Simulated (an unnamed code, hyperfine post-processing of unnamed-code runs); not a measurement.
# Reading the 7Li spectrum of LiVP2O7

Calculated values: DFT, PBEsol+U, plane-wave PAW, default files (PAW set soft_2), collinear spin, scalar-relativistic (unnamed code), contact and point-dipole shifts scaled to 340 K with Θ = 0 K (a pure Curie law); spin-only moments, above the ordering temperature.

```xyz
22
Lattice="6.3523 0.0000 0.0000 0.9025 6.4131 0.0000 2.6793 0.1558 6.3148" Properties=species:S:1:pos:R:3 pbc="T T T"
V     3.2762    4.2513    4.9657
V     6.6578    2.3177    1.3491
P     6.3956    5.6198    1.4466
P     6.4414    4.0287    4.0374
P     3.4926    2.5402    2.2775
P     3.5385    0.9491    4.8682
O     5.1091    6.1319    0.8763
O     3.3003    6.3383    4.7965
O     6.0841    5.1579    2.9454
O     7.6523    4.5461    4.8185
O     6.8993    4.3214    0.7015
O     5.2169    3.9509    4.9312
O     3.2087    3.8412    3.0316
O     6.7254    2.7278    3.2832
O     4.7172    2.6180    1.3836
O     3.0348    2.2475    5.6134
O     2.2818    2.0228    1.4963
O     3.8500    1.4110    3.3694
O     6.6338    0.2306    1.5183
O     4.8249    0.4370    5.4385
Li    3.2177    6.4626    1.0400
Li    6.7164    0.1064    5.2748
```

7Li MAS at 7.05 T (116.7 MHz), 30 kHz, 340 K; contact and dipolar shift alone, no orbital or quadrupolar part; lines under 1.5 % of the strongest are left out. Lines of the NMR spectrum (strongest = 100):

| position (ppm) | intensity |
| --- | --- |
| -163.9 | 10 |
| 93.3 | 100 |
| 350.4 | 7.8 |
| 607.6 | 2.0 |

**Question.** Which lines are isotropic ones rather than spinning sidebands, and which Li atoms give them?

Sidebands are spaced by 257 ppm (the spinning rate over the resonance of 116.7 MHz). An isotropic line need not be the tallest: it is the area-weighted centre of its own family of sidebands, and the one that stays put when the rate is changed. Isotropic shifts: 93 ppm for atom 21 and the 1 atom equivalent to it (1 V through links of 93 to 98° (2)), reduced anisotropy 286 ppm.

Measured cost: 49 s on 8 threads of Arm Neoverse V1, shared host (unnamed code, SCF and fields at the nuclei, PBEsol+U, spin-polarised, LiVP2O7, 22 atoms, k-mesh 4×4×4, cutoff 420 eV).

[Logs are printed without paths, hosts, clocks, repeated set-up lines and the standing remarks that a program may print on its own settings, such as how far it seeks lower states.]

[Hosts, paths, dates, database ids (printed as entryN), source tags and the programs' standing remarks are cut or masked in the printed files.]
